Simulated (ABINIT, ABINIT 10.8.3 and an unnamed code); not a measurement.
**KCaF3 (Pm-3m): one GW calculation in two programs**

Aim: repeat a many-body step on KCaF3 (Pm-3m) in a second program.

Calculated with ABINIT 10.8.3 and the unnamed code; PBEsol and many-body steps on it, plane waves.

This is a report of a sequence of runs, with most program output left out.

## 1. The starting structure

It takes space group Pm-3m (No. 221, cubic). Conventional cell: a = 4.482 Å, b = 4.482 Å, c = 4.482 Å, α = 90.00°, β = 90.00°, γ = 90.00°. Nearest to K lie 12 F at 3.17 Å. Nearest to Ca lie 6 F at 2.24 Å. Nearest to F lie 2 Ca at 2.24 Å and 4 K at 3.17 Å. Farther neighbours and most contacts between anions are not listed.

The cell and positions are those that the Materials Project relaxed with its own functionals (PBE, PBE+U or r2SCAN), kept fixed.

## 2. Empty states on the mesh, 2×2×2 mesh, 182 bands

This step: ABINIT 10.8.3; DFT, PBEsol, plane waves, norm-conserving pseudopotentials.

The sums over transitions need many empty states on a uniform mesh; this step solves for them.

run.abi reads:

```
acell 3*1.0 Angstrom
rprim 
  4.481726000000 0.000000000000 0.000000000000
  0.000000000000 4.481726000000 0.000000000000
  0.000000000000 0.000000000000 4.481726000000
ntypat 3
znucl 19 20 9
natom 5
typat 1 2 3 3 3
xred 
  0.500000000000 0.500000000000 0.500000000000
  0.000000000000 0.000000000000 0.000000000000
  0.000000000000 0.500000000000 0.000000000000
  0.000000000000 0.000000000000 0.500000000000
  0.500000000000 0.000000000000 0.000000000000
pp_dirpath "pseudos"
pseudos "K.upf, Ca.upf, F.upf"
ecut 36
ngkpt 2 2 2
nshiftk 1
shiftk 0 0 0
kptopt 1
chksymbreak 0
iscf -2
irdden 1
istwfk *1
nband 182
nbdbuf 16
tolwfr 1e-09
nstep 60
prtvol 0
indata_prefix "in"
outdata_prefix "out"
tmpdata_prefix "tmp"
```

On the command line:

```
$ OMP_NUM_THREADS=1 mpirun -n 4 abinit run.abi > log
```

Hardware: 4 MPI ranks of Arm Neoverse V2, shared host.

Numbers from this step:

```
gap                                                           : 6.057 eV
k of the valence top                                          : 0.5, 0.5, 0.5
k of the conduction bottom                                    : 0, 0, 0
least direct gap                                              : 6.237 eV
k points computed                                             : 4
lowest point of the top converged band, above the valence top : 75.9048 eV
```

On this mesh the gap is 6.057 eV.

The density comes from a self-consistent run that is not shown.

## 3. Screening, 2×2×2 mesh, 79 bands, screening to 114.3 eV

The RPA dielectric matrix is built and inverted for each q.

This step: RPA screening on PBEsol, plane waves, norm-conserving pseudopotentials.

run.abi: that of step 2 with these lines changed.

```diff
@@ -23,10 +23,11 @@
 chksymbreak 0
-iscf -2
-irdden 1
 istwfk *1
-nband 182
-nbdbuf 16
-tolwfr 1e-09
-nstep 60
-prtvol 0
+occopt 1
+irdwfk 1
+optdriver 3
+nband 79
+ecuteps 4.2
+inclvkb 2
+awtr 1
+symchi 1
 indata_prefix "in"
```

This step gave:

```
ε∞ with local fields, on this mesh, along the program's q direction : 2.001
the same without local fields                                       : 2.159
plasma frequency                                                    : 24.75 eV
plane waves in the screening matrix                                 : 251
```

Local fields lower ε∞ by 7 %. On a Γ-centred mesh this coarse the value itself is usually too large, while a short band sum pulls it down.

## 4. ABINIT, norm-conserving, Godby-Needs plasmon pole

The self-energy is evaluated for the states that the input lists, and the levels follow from it, in one-shot runs by the linearised quasiparticle equation.

This step: G0W0 on PBEsol, plane waves, norm-conserving pseudopotentials.

run.abi: that of step 3 with these lines changed.

```diff
@@ -26,8 +26,17 @@
 irdwfk 1
-optdriver 3
+optdriver 4
 nband 79
+gwcalctyp 0
+ecutsigx 36
+symsigma 1
+nkptgw 2
+kptgw 
+  0.5000000000 0.5000000000 0.5000000000
+  0.0000000000 0.0000000000 0.0000000000
+bdgw 
+  18 23
+  18 24
 ecuteps 4.2
-inclvkb 2
-awtr 1
-symchi 1
+irdscr 1
+ppmodel 1
 indata_prefix "in"
```

This step gave:

* G0W0 gap on the points computed: 9.529 eV
* starting gap on the mesh: 6.057 eV
* k of the valence top: 0.5, 0.5, 0.5
* k of the conduction bottom: 0, 0, 0
* Z at the valence top: 0.806
* Z at the conduction bottom: 0.899
* least direct G0W0 gap on the computed points: 9.739 eV

The gap on the mesh goes from 6.06 eV to 9.53 eV, a correction of +3.47 eV.

## 5. Screening, 2×2×2 mesh, 79 bands, screening to 114.3 eV

This step: RPA screening on PBEsol, plane waves, norm-conserving pseudopotentials.

run.abi: that of step 4 with these lines changed.

```diff
@@ -26,17 +26,14 @@
 irdwfk 1
-optdriver 4
+optdriver 3
 nband 79
-gwcalctyp 0
-ecutsigx 36
-symsigma 1
-nkptgw 2
-kptgw 
-  0.5000000000 0.5000000000 0.5000000000
-  0.0000000000 0.0000000000 0.0000000000
-bdgw 
-  18 23
-  18 24
 ecuteps 4.2
-irdscr 1
-ppmodel 1
+inclvkb 2
+awtr 1
+symchi 1
+gwcalctyp 2
+nfreqre 16
+freqremax 40 eV
+nfreqim 8
+spmeth 1
+nomegasf 120
 indata_prefix "in"
```

This step gave:

```yaml
eps_infinity_with_local_fields_on_this_mesh_along_the_program_s_q_direction: 2.010
the_same_without_local_fields: 2.169
plasma_frequency: 24.75 eV
plane_waves_in_the_screening_matrix: 251
```

## 6. ABINIT, norm-conserving, contour deformation

This step: G0W0 on PBEsol, plane waves, norm-conserving pseudopotentials.

run.abi: that of step 5 with these lines changed.

```diff
@@ -26,14 +26,16 @@
 irdwfk 1
-optdriver 3
+optdriver 4
 nband 79
+gwcalctyp 2
+ecutsigx 36
+symsigma 1
+nkptgw 2
+kptgw 
+  0.5000000000 0.5000000000 0.5000000000
+  0.0000000000 0.0000000000 0.0000000000
+bdgw 
+  18 23
+  18 24
 ecuteps 4.2
-inclvkb 2
-awtr 1
-symchi 1
-gwcalctyp 2
-nfreqre 16
-freqremax 40 eV
-nfreqim 8
-spmeth 1
-nomegasf 120
+irdscr 1
 indata_prefix "in"
```

Numbers from this step:

```
G0W0 gap on the points computed              : 9.489 eV
starting gap on the mesh                     : 6.057 eV
k of the valence top                         : 0.5, 0.5, 0.5
k of the conduction bottom                   : 0, 0, 0
Z at the valence top                         : 0.789
Z at the conduction bottom                   : 0.893
least direct G0W0 gap on the computed points : 9.699 eV
```

Against G0W0 in ABINIT (2×2×2 mesh, 79 bands, screening to 114.3 eV, Godby-Needs plasmon pole), the gap moves by −0.040 eV.

## 7. The unnamed code, norm-conserving, Godby-Needs plasmon pole

This step: unnamed code; G0W0 on PBEsol, plane waves, norm-conserving pseudopotentials.

Now the one-shot GW correction: screening in the RPA, then the self-energy of the levels asked for.

input.yaml reads:

```yaml
crystal:
  lattice:
    - [4.481726, 0.0, 0.0]
    - [0.0, 4.481726, 0.0]
    - [0.0, 0.0, 4.481726]
  atoms:
    - { symbol: K, position: [0.5, 0.5, 0.5] }
    - { symbol: Ca, position: [0.0, 0.0, 0.0] }
    - { symbol: F, position: [0.0, 0.5, 0.0] }
    - { symbol: F, position: [0.0, 0.0, 0.5] }
    - { symbol: F, position: [0.5, 0.0, 0.0] }
kpoints:
  mp_grid: { grid: [2, 2, 2] }
hamiltonian:
  xc: pbesol
  pseudopotentials: { kind: nc, accuracy: standard }
scf:
  occupations: { method: fixed }
gw:
  n_empty_bands: 59
  ecut_chi: 114.29
  qp_bands: [v2, c2]
  qp_kpoints: [[0.5, 0.5, 0.5], [0.0, 0.0, 0.0]]
  screening: { model: godby_needs }
  pair_densities: pseudo
  plasmon_pole_fit_frequency: 24.7525
basis:
  ecutwfc: 979.61
```

On the command line:

```
$ dft run input.yaml --threads 4 --pin off --max-ram 7372MiB --backend cpu --events-out ev --progress --plain --runs-dir out
```

Run time: 3 s. Hardware: 4 threads; peak memory 0.5 GiB.

Numbers from this step:

| Property | Result |
| --- | --- |
| G0W0 gap on the points computed | 9.602 eV |
| starting gap on the mesh | 6.043 eV |
| Z at the valence top | 0.8012 |
| Z at the conduction bottom | 0.8939 |
| k of the valence top | -0.5, -0.5, -0.5 |
| k of the conduction bottom | 0, 0, 0 |
| gap by the linearised equation | 9.648 eV |

Against G0W0 in ABINIT (2×2×2 mesh, 79 bands, screening to 114.3 eV, Godby-Needs plasmon pole), the gap moves by +0.073 eV.

## 8. The unnamed code, PAW, contour deformation

This step: G0W0 on PBEsol, plane waves, PAW.

input.yaml, the sections that differ from step 7:

```yaml
hamiltonian:
  xc: pbesol
gw:
  n_empty_bands: 59
  ecut_chi: 114.29
  qp_bands: [v2, c2]
  qp_kpoints: [[0.5, 0.5, 0.5], [0.0, 0.0, 0.0]]
  screening: { model: contour_deformation }
# crystal, kpoints, scf: as in step 7
# basis: removed
```

It took 2 s on 4 threads; peak memory 0.34 GiB.

This step gave:

```yaml
g0w0_gap_on_the_points_computed: 9.464 eV
starting_gap_on_the_mesh: 6.023 eV
z_at_the_valence_top: 0.7808
z_at_the_conduction_bottom: 0.8848
k_of_the_valence_top: -0.5, -0.5, -0.5
k_of_the_conduction_bottom: 0, 0, 0
gap_by_the_linearised_equation: 9.529 eV
```

Against G0W0 in ABINIT (2×2×2 mesh, 79 bands, screening to 114.3 eV, contour deformation), the gap moves by −0.025 eV.

## 9. The unnamed code, norm-conserving, contour deformation

This step: G0W0 on PBEsol, plane waves, norm-conserving pseudopotentials.

input.yaml: that of step 8 with these lines changed.

```diff
@@ -15,2 +15,3 @@
   xc: pbesol
+  pseudopotentials: { kind: nc, accuracy: standard }
 scf:
@@ -23 +24,4 @@
   screening: { model: contour_deformation }
+  pair_densities: pseudo
+basis:
+  ecutwfc: 979.61
```

Elapsed: 3.7 s, on 4 threads; peak memory 0.5 GiB.

This step gave:

```
G0W0 gap on the points computed : 9.540 eV
starting gap on the mesh        : 6.043 eV
k of the valence top            : -0.5, -0.5, -0.5
k of the conduction bottom      : 0, 0, 0
gap by the linearised equation  : 9.611 eV
```

Against G0W0 in ABINIT (2×2×2 mesh, 79 bands, screening to 114.3 eV, contour deformation), the gap moves by +0.051 eV.

## 10. Side by side

Times are wall times on the hardware named with each run, good to a factor of about two.

```csv
run,mesh,bands,screening cutoff (eV),DFT gap (eV),gap on the mesh (eV),direct (eV),ε∞ used,time
"ABINIT, norm-conserving, Godby-Needs plasmon pole",2×2×2,79,114.3,6.057,9.529,9.739,2.00,-
"ABINIT, norm-conserving, contour deformation",2×2×2,79,114.3,6.057,9.489,9.699,2.01,-
"unnamed code, norm-conserving, Godby-Needs plasmon pole",2×2×2,79,114.29,6.043,9.602,-,2.01,3 s
"unnamed code, PAW, contour deformation",2×2×2,79,114.29,6.023,9.464,-,2.02,2 s
"unnamed code, norm-conserving, contour deformation",2×2×2,79,114.29,6.043,9.540,-,2.01,3.7 s
```

## 11. Summary of results

- ABINIT, norm-conserving, Godby-Needs plasmon pole: 9.529 eV
- ABINIT, norm-conserving, contour deformation: 9.489 eV
- unnamed code, norm-conserving, Godby-Needs plasmon pole: 9.602 eV
- unnamed code, PAW, contour deformation: 9.464 eV
- unnamed code, norm-conserving, contour deformation: 9.540 eV
- known limits: not at the basis limit; coarse k mesh

In words: unnamed code, norm-conserving, Godby-Needs plasmon pole lies +0.073 eV from ABINIT, norm-conserving, Godby-Needs plasmon pole; the starts differ by −0.014 eV and the shifts by +0.087 eV. The unnamed code solves the quasiparticle equation for its root while ABINIT linearises it; linearised, the unnamed code gives 9.648 eV, +0.119 eV from ABINIT. The unnamed code, PAW, contour deformation lies −0.025 eV from ABINIT, norm-conserving, contour deformation; the starts differ by −0.033 eV and the shifts by +0.008 eV. The unnamed code solves the quasiparticle equation for its root while ABINIT linearises it; linearised, the unnamed code gives 9.529 eV, +0.040 eV from ABINIT. The unnamed code, norm-conserving, contour deformation lies +0.051 eV from ABINIT, norm-conserving, contour deformation; the starts differ by −0.014 eV and the shifts by +0.065 eV. The unnamed code solves the quasiparticle equation for its root while ABINIT linearises it; linearised, the unnamed code gives 9.611 eV, +0.122 eV from ABINIT. Rows with PAW differ in potentials and in the treatment of core-valence exchange; only pairs with norm-conserving files and the same frequency model test the programs themselves. The unnamed code builds its density on the GW mesh itself and its time holds the whole chain; ABINIT read a density from a denser mesh. Bands and cutoff are finite, so the gap is not at the basis limit. The miss can reach some tenths of an eV and take either sign; the mesh is an error of its own. In the G0W0 runs levels were corrected at 2 k points alone, so a gap called «on the mesh» is the least over those, and an edge elsewhere would be missed. Mesh or cutoff lie under what a gap needs, so these runs test behaviour and cost; their gaps are not to be quoted. The 2×2×2 mesh is coarse for this cell (its supercell is 9 Å along the shortest edge). The RPA ε∞ on it, from the PBEsol start, is 2.01; such meshes misread the long-range screening, most where the gap is narrow. This is the ideal cubic cell; many perovskites, halides above all, are cubic only on average, and local tilts or off-centring can widen the gap.

[Paths, hosts, dates, memory and timing lines, banners, echoed tables and standing remarks are left out of the program output.]

[Logs are printed without paths, hosts, clocks, repeated set-up lines and the standing remarks that a program may print on its own settings, such as how far it seeks lower states.]

[Runs of the session that timed out or met a known fault of the program may be left out.]

[Hosts, paths, dates, database ids (printed as entryN), source tags and the programs' standing remarks are cut or masked in the printed files.]

[G0W0 gaps are taken among the corrected bands and points alone; a level outside them can change the order at an edge.]

[Where the unnamed code stands beside ABINIT at settings called matched, ABINIT's density can come from a denser mesh and the files from another edition; pairs whose starting gaps differed by over 0.03 eV were left out, so agreement reads better than it is.]
